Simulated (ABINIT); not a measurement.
An input for ABINIT 10.8.3 (InS (Pnnm)):

```
acell 3*1.0 Angstrom
rprim 
  4.443000000000 0.000000000000 0.000000000000
  0.000000000000 10.642000000000 0.000000000000
  0.000000000000 0.000000000000 3.940000000000
ntypat 2
znucl 49 16
natom 8
typat 1 1 1 1 2 2 2 2
xred 
  0.125000000000 0.121000000000 0.000000000000
  0.875000000000 0.879000000000 0.000000000000
  0.625000000000 0.379000000000 0.500000000000
  0.375000000000 0.621000000000 0.500000000000
  0.995000000000 0.355000000000 0.000000000000
  0.005000000000 0.645000000000 0.000000000000
  0.495000000000 0.145000000000 0.500000000000
  0.505000000000 0.855000000000 0.500000000000
pp_dirpath "pseudos"
pseudos "In.upf, S.upf"
ecut 33
ngkpt 4 1 4
nshiftk 1
shiftk 0 0 0
kptopt 1
chksymbreak 0
istwfk *1
occopt 1
irdwfk 1
optdriver 3
nband 152
ecuteps 3.5
inclvkb 2
awtr 1
symchi 1
indata_prefix "in"
outdata_prefix "out"
tmpdata_prefix "tmp"
```

The database entry behind the starting cell differs from later determinations by our own check (old, unrefined inner coordinates), so it need not match the best structure at ambient conditions.

```sh
OMP_NUM_THREADS=1 mpirun -n 4 abinit run.abi > log
```

Question: How long will it take on 4 MPI ranks of Arm Neoverse V1, shared host, and how much memory?

It took 5.5 min; on shared hardware allow 2.7 min to 11 min. Peak host memory was 5.6 GiB.

[Paths, hosts, dates, memory and timing lines, banners, echoed tables and standing remarks are left out of the program output.]

[Logs are printed without paths, hosts, clocks, repeated set-up lines and the standing remarks that a program may print on its own settings, such as how far it seeks lower states.]

[Runs of the session that timed out or met a known fault of the program may be left out.]

[Hosts, paths, dates, database ids (printed as entryN), source tags and the programs' standing remarks are cut or masked in the printed files.]

[G0W0 gaps are taken among the corrected bands and points alone; a level outside them can change the order at an edge.]

[Where the unnamed code stands beside ABINIT at settings called matched, ABINIT's density can come from a denser mesh and the files from another edition; pairs whose starting gaps differed by over 0.03 eV were left out, so agreement reads better than it is.]
